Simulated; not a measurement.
## TiO2 (Rutile): optical spectrum from first principles

Aim: the dielectric function of TiO2 (Rutile), and the optical constants that follow from it.

Calculated with an electronic-structure code; DFT, PBE, plane-wave PAW, default files, scalar-relativistic, independent-particle optical response without local fields.

**Measured values to reproduce.**

For TiO2, rutile (bulk crystal), “Polaron-induced phonon localization and stiffening in rutile TiO2” (2016, arxiv:1612.05679) quotes earlier work: band gap (experimental band gap, quoted) 3.03 eV [literature value quoted in passing in the theory discussion; measurement method and …].

### Step 1. Set-up

The structure is tetragonal, space group P4_2/mnm (No. 136). Conventional cell: a = 4.592 Å, b = 4.592 Å, c = 2.957 Å, α = 90.00°, β = 90.00°, γ = 90.00°. Nearest to Ti lie 6 O at 1.95 to 1.98 Å. O has 3 Ti at 1.95 to 1.98 Å nearest. Farther neighbours and most contacts between anions are not listed.

Coordinates:

```cif
data_structure
_symmetry_space_group_name_H-M 'P4_2/mnm'
_symmetry_Int_Tables_number 136
_cell_length_a 4.5922
_cell_length_b 4.5922
_cell_length_c 2.9574
_cell_angle_alpha 90.000
_cell_angle_beta 90.000
_cell_angle_gamma 90.000
_cell_volume 62.37
loop_
_atom_site_label
_atom_site_type_symbol
_atom_site_symmetry_multiplicity
_atom_site_Wyckoff_symbol
_atom_site_fract_x
_atom_site_fract_y
_atom_site_fract_z
_atom_site_occupancy
Ti1 Ti 2 a 0.50000 0.50000 0.50000 1
O1 O 4 f 0.80496 0.19504 0.50000 1
```

### Step 2. Ground state and bands

The self-consistent density comes first; it also tells whether there is a gap, which decides the occupations and the need for a Drude term.

This step: DFT, PBE, plane-wave PAW, default files, scalar-relativistic, ground state.

The input, input.yaml:

```yaml
crystal:
  lattice:
    - [4.5922, 0.0, 0.0]
    - [0.0, 4.5922, 0.0]
    - [0.0, 0.0, 2.9574]
  atoms:
    - { symbol: Ti, position: [0.5, 0.5, 0.5] }
    - { symbol: Ti, position: [0.0, 0.0, 0.0] }
    - { symbol: O, position: [0.80496, 0.19504, 0.5] }
    - { symbol: O, position: [0.69504, 0.69504, 0.0] }
    - { symbol: O, position: [0.19504, 0.80496, 0.5] }
    - { symbol: O, position: [0.30496, 0.30496, 0.0] }
kpoints:
  mp_grid: { grid: [5, 5, 8] }
  band_path:
    path:
      - [[0.0, 0.0, 0.0], [0.0, 0.5, 0.0], [0.5, 0.5, 0.0], [0.0, 0.0, 0.0], [0.0, 0.0, 0.5], [0.0, 0.5, 0.5], [0.5, 0.5, 0.5], [0.0, 0.0, 0.5]]
      - [[0.0, 0.5, 0.0], [0.0, 0.5, 0.5]]
      - [[0.5, 0.5, 0.0], [0.5, 0.5, 0.5]]
    npoints: 6
scf:
  occupations: { method: fermi_dirac, width: 0.05 }
  n_extra_bands: 10
hamiltonian:
  xc: pbe
  pseudopotentials: { kind: paw }
output:
  forces: true
  stress: true
  populations: true
  write_bands: true
  write_density: true
  write_potential: true
  elf: true
  volumetric_format: npy
```

On the command line:

```bash
> dft run input.yaml --threads 4 --pin off --max-ram 8192MiB --backend cpu --events-out ev --progress --plain --runs-dir out
```

Numbers of over 12 decimals in the logs are rounded to 6 here.

The log of the run:

```text
scf.n_extra_bands = 10 over 24 filled bands (N_el = 48.0): the run solves 34 bands
Engine: dft, aarch64-unknown-linux-gnu
Pseudopotentials: kind: paw
Pseudopotential: Ti, paw, valence charge 12, recommended cutoff 420 eV (normal), Ti.paw
Pseudopotential: O, paw, valence charge 6, recommended cutoff 420 eV (normal), O.paw
Functional definition: PBE
  parameter kappa = 0.804
  parameter beta = 0.066725
  exchange = pbe_x(kappa = kappa, mu = beta*pi^2/3)
  correlation = pbe_c(beta = beta)
Crystal: 6 atoms, lattice volume = 62.367 Å³
Basis set: ecut = 420 eV, 1217 PW (Γ), exchange–correlation on 64×64×40 points (8 copies of the dense FFT grid, shifted against one another)
Bands: 34, of which v1, the nominal top of the filled ones, is band 24 counted from 1 (23 counted from 0)
Symmetry: 16 space group operations
Space group: P42/mnm (ITA 136), of the structure as read, at distance tolerance 4.0e-5 Å
k-points: 30 of 200
Non-local potential: Ti, projectors of the file, l = 0: 3, l = 1: 2, l = 2: 3, l = 3: 1
Non-local potential: O, projectors of the file, l = 0: 2, l = 1: 2, l = 2: 1
PAW form: soft (Blöchl's): semilocal exchange-correlation on the pseudo side does not see the compensation charge
PAW one-centre angular grid: Ti, 590 points (default); XC on 64 Gauss nodes
PAW one-centre angular grid: O, 110 points (default); XC on 64 Gauss nodes
Initial density: superposition of atomic densities (neutral atoms: chi_scale 0, normalization atom), corrected by the library's trained network
Initial wavefunctions: pseudopotential atomic-orbital guess
Functional: x = pbe(κ = 0.804, μ = 0.219515), c = pbe(β = 0.066725)
SCF iter   1: F=—  HF=-7277.277928 eV  |F-HF|=—  |Δ(HF+E_count)|=         —  Δρ=2.15e-3  dr2=1.75e-3  ethr=1.77e-3  ⟨swp⟩=5.9  Hψ=4317  notcnv=0  defer=10
preconditioner: auto → Resta (q_TF=auto, 2.612 Å⁻¹)  ε∞=7.3  [insulator: Δε(μ)=1.877 eV  Ē_g=10.633 eV  σ=0.050 eV  W_gap=1.00  n_scr=18 (ndim 8)  ℏωp=26.6 eV  f_vac=0.017  D(μ)=0.00/eV (n_scr^D=0)  ε∞_Penn≈7.3]
SCF iter   2: F=—  HF=-7277.278699 eV  |F-HF|=—  |Δ(HF+E_count)|=   7.71e-4  Δρ=1.31e-3  dr2=5.75e-4  ethr=3.64e-6  ⟨swp⟩=2.5  Hψ=1952  notcnv=0  defer=17
SCF iter   3: F=—  HF=-7277.278932 eV  |F-HF|=—  |Δ(HF+E_count)|=   2.33e-4  Δρ=6.48e-4  dr2=1.50e-4  ethr=1.20e-6  ⟨swp⟩=2.4  Hψ=1451  notcnv=0  defer=17
SCF iter   4: F=—  HF=-7277.279074 eV  |F-HF|=—  |Δ(HF+E_count)|=   1.42e-4  Δρ=2.36e-4  dr2=2.45e-5  ethr=3.13e-7  ⟨swp⟩=2.7  Hψ=1378  notcnv=0  defer=17
SCF iter   5: F=—  HF=-7277.279071 eV  |F-HF|=—  |Δ(HF+E_count)|=   3.60e-6  Δρ=4.89e-5  dr2=1.45e-6  ethr=5.11e-8  ⟨swp⟩=2.1  Hψ=1279  notcnv=0  defer=17
SCF iter   6: F=-7277.279071 eV  HF=-7277.279071 eV  |F-HF|=2.90e-8  |Δ(HF+E_count)|=   6.98e-7  Δρ=7.60e-6  dr2=5.57e-8  ethr=2.08e-10  ⟨swp⟩=9.9  Hψ=6425  notcnv=0
SCF 1 converged in 6 iterations: F = -7277.279071 eV  dr2 = 5.57e-8
  greatest PAW one-centre occupation: 0.999 electrons in one spin orbital (limit 2), on the Ti atom at site 1 (counted from 0), in its partial waves of l = 0
NSCF: frozen V_eff on 57 k-points
SCF converged after 6 iterations
Free energy (F): -7277.279071 eV
Harris-Foulkes:  -7277.279071 eV  (|F-HF|=2.90e-8)
Internal energy: -7277.279071 eV  (E = F + TS)
E sigma→0 (E₀):  -7277.279071 eV
Fermi energy:    10.070483 eV
--- Per-component energies (eV) ---
  E_band       = -390.223253
  E_kinetic    = 1247.544405
  E_local      = -3084.276200  (includes V_loc(G=0)·N_el)
  E_nonlocal   = 196.440363
  E_hartree    = 1175.041812
  E_xc         = -492.947677
  E_vxc        = -624.336572  (∫ρ·V_xc dr)
  E_paw        = -2721.997044  (= ΣΔE_a)
  E_vpaw       = -475.681191  (= ΣTr[D̂ρ^β])
  E_aug_tail   = 0.010093  (compensation charges beyond the density's cutoff)
  E_ewald      = -3597.094824
  E_smearing   = -0.000000  (= −TS)
  E_closure    = 0.000000  (closes the sum)
  Σ components = -7277.279071   (vs F -7277.279071, Δ=0.00e0)
--- Forces (eV/Å), atoms counted from 1 ---
  atom   1  Ti     0.00000000     0.00000000     0.00000000
  atom   2  Ti     0.00000000    -0.00000000     0.00000000
  atom   3  O     -0.06998327     0.06998327     0.00000000
  atom   4  O      0.06998327     0.06998327     0.00000000
  atom   5  O      0.06998327    -0.06998327     0.00000000
  atom   6  O     -0.06998327    -0.06998327     0.00000000
  max |Σ_I F_I| component: 2.78e-17 eV/Å
--- Stress (GPa, compression-positive) ---
        5.654600       0.000000       0.000000
        0.000000       5.654600       0.000000
        0.000000       0.000000       4.847146
  P = ⅓ Tr σ = 5.3854 GPa (53.854 kbar)
--- Band table (eV; the first three rows and the last of 30) ---
  k-point 0: bands = [... 20 lower, 8.4502, 8.7088, 8.7088, 9.1483, 11.0460, 11.3542, 11.5790, 11.6685, ... 6 higher]
  k-point 1: bands = [... 20 lower, 7.8291, 8.4000, 8.4000, 9.0697, 11.4123, 11.4795, 11.4934, 11.8687, ... 6 higher]
  k-point 2: bands = [... 20 lower, 7.3750, 7.6758, 7.6758, 8.6839, 11.3985, 11.7251, 12.0037, 12.3049, ... 6 higher]
  k-point 29: bands = [... 20 lower, 7.7590, 7.8435, 8.3252, 8.4394, 11.4398, 11.7946, 12.3499, 12.3759, ... 6 higher]
--- Löwdin populations: 6 sites ---
  site symbol       q [e]
     0     Ti     10.6325
     1     Ti     10.6325
     2      O      6.6445
     3      O      6.6445
     4      O      6.6445
     5      O      6.6445
  spilling = 0.003273 (of n_electrons = 48.000000)
```

Run time: 1.8 s. Hardware: 4 threads of Arm Neoverse V1, shared host; peak memory 0.38 GiB.

Read-outs, printed or worked out from the files:

```
free energy                  : -7277.2791 eV
Fermi energy                 : 10.07 eV
gap by band count            : 1.898 eV
electrons                    : 48
symmetry operations          : 16
pressure                     : 5.385 GPa
gap on the k-mesh            : 1.898 eV
volume                       : 62.37 Å³
gap on the path              : 1.898 eV
least direct gap on the path : 1.898 eV
```

There is a gap, 1.90 eV on the path, so no carriers' term is needed. The cell is left with a pressure of 5.4 GPa and forces up to 0.10 eV/Å, as it stands unrelaxed at this level.

Electronic bands along the path, in eV, zero at the Fermi level; v1 is the highest filled band, c1 the lowest empty one:

```
    point     v4     v3     v2     v1    c1    c2    c3    c4
        Γ  -1.62  -1.36  -1.36  -0.92  0.98  1.28  1.51  1.60
  halfway  -2.35  -1.98  -1.74  -1.15  1.27  1.61  1.82  1.89
        X  -2.56  -2.56  -1.67  -1.67  1.65  1.65  2.12  2.12
  halfway  -2.39  -2.39  -2.01  -2.01  1.38  1.38  1.86  1.86
        M  -2.22  -2.22  -1.97  -1.97  1.02  1.02  1.62  1.62
  halfway  -2.66  -2.06  -2.03  -1.32  1.05  1.61  1.69  2.12
        Γ  -1.62  -1.36  -1.36  -0.92  0.98  1.28  1.51  1.60
  halfway  -2.70  -2.40  -2.40  -1.39  1.33  1.66  1.93  2.23
        Z  -3.28  -3.28  -2.34  -2.34  2.06  2.06  2.26  2.26
  halfway  -2.70  -2.70  -2.54  -2.54  1.55  1.55  2.28  2.28
        R  -2.96  -2.96  -1.95  -1.95  1.01  1.01  2.29  2.29
  halfway  -2.44  -2.44  -1.80  -1.80  1.27  1.27  2.30  2.30
        A  -2.20  -2.20  -1.59  -1.59  1.69  1.69  2.31  2.31
  halfway  -2.76  -2.48  -2.30  -2.11  1.20  1.87  2.28  2.29
        Z  -3.28  -3.28  -2.34  -2.34  2.06  2.06  2.26  2.26
jump to X  -2.56  -2.56  -1.67  -1.67  1.65  1.65  2.12  2.12
  halfway  -2.89  -2.89  -1.77  -1.77  1.66  1.66  2.30  2.30
        R  -2.96  -2.96  -1.95  -1.95  1.01  1.01  2.29  2.29
jump to M  -2.22  -2.22  -1.97  -1.97  1.02  1.02  1.62  1.62
  halfway  -2.71  -2.71  -2.27  -2.27  1.79  1.79  1.98  1.98
        A  -2.20  -2.20  -1.59  -1.59  1.69  1.69  2.31  2.31
```

Electrostatic potential energy in the ab plane at fractional z = 0.000, with atoms of Ti and O within 0.2 Å of it. With pseudopotentials it is smooth inside the atoms' cores, unlike the true potential.

Ten even steps from '0' (-36 eV) to '9' (15 eV), each cell a mean:
```
11479999998621
23689999988752
56899999733676
88999998300388
99999998300389
99999998633799
99999988888999
99975688999999
99720169999999
99610059999999
78721279999987
34676799999864
12489999998631
11379999998521
```
Atoms in or near the plane, at fractional coordinates: Ti at (0.00, 0.00), O at (0.70, 0.70), O at (0.30, 0.30).

Valence density in the ab plane at fractional z = 0.000, with atoms of Ti and O within 0.2 Å of it. It is the smooth field of the valence electrons, not physical close to the nuclei.

Values in units of 1e0 e/Å³, 14 rows by 14 columns, each cell a mean:
```
8.3 5.4 1.4 0.2 0.1 0.0 0.0 0.1 0.1 0.2 0.3 0.5 2.9 7.0
3.6 2.0 0.5 0.1 0.1 0.1 0.1 0.2 0.4 0.7 0.8 0.7 1.2 2.9
0.5 0.3 0.2 0.1 0.1 0.1 0.1 0.4 1.2 2.8 3.0 1.5 0.7 0.5
0.1 0.1 0.1 0.1 0.1 0.1 0.2 0.7 2.8 6.2 6.4 3.0 0.8 0.3
0.1 0.1 0.1 0.1 0.1 0.1 0.2 0.7 2.7 5.9 6.2 2.8 0.7 0.2
0.0 0.0 0.1 0.1 0.1 0.1 0.2 0.5 1.3 2.7 2.8 1.2 0.4 0.1
0.0 0.1 0.1 0.3 0.4 0.4 0.3 0.3 0.5 0.7 0.7 0.4 0.2 0.1
0.1 0.1 0.4 1.1 1.7 1.3 0.6 0.3 0.2 0.2 0.2 0.1 0.1 0.0
0.1 0.3 1.0 3.6 5.4 3.9 1.3 0.4 0.1 0.1 0.1 0.1 0.1 0.0
0.1 0.4 1.4 4.9 7.1 5.4 1.7 0.4 0.1 0.1 0.1 0.1 0.1 0.1
0.3 0.4 1.1 3.3 4.9 3.6 1.1 0.3 0.1 0.1 0.1 0.1 0.1 0.2
1.9 1.2 0.7 1.1 1.4 1.0 0.4 0.1 0.1 0.1 0.1 0.2 0.5 1.4
6.8 4.3 1.2 0.4 0.4 0.3 0.1 0.1 0.0 0.1 0.1 0.3 2.0 5.4
9.6 6.8 1.9 0.3 0.1 0.1 0.1 0.0 0.0 0.1 0.1 0.5 3.6 8.3
```
Atoms in or near the plane, at fractional coordinates: Ti at (0.00, 0.00), O at (0.70, 0.70), O at (0.30, 0.30).

(Part 1 of 2 ends here.)

[Logs are printed without paths, hosts, clocks, repeated set-up lines and the standing remarks that a program may print on its own settings, such as how far it seeks lower states.]

[Hosts, paths, dates, database ids (printed as entryN), source tags and the programs' standing remarks are cut or masked in the printed files.]
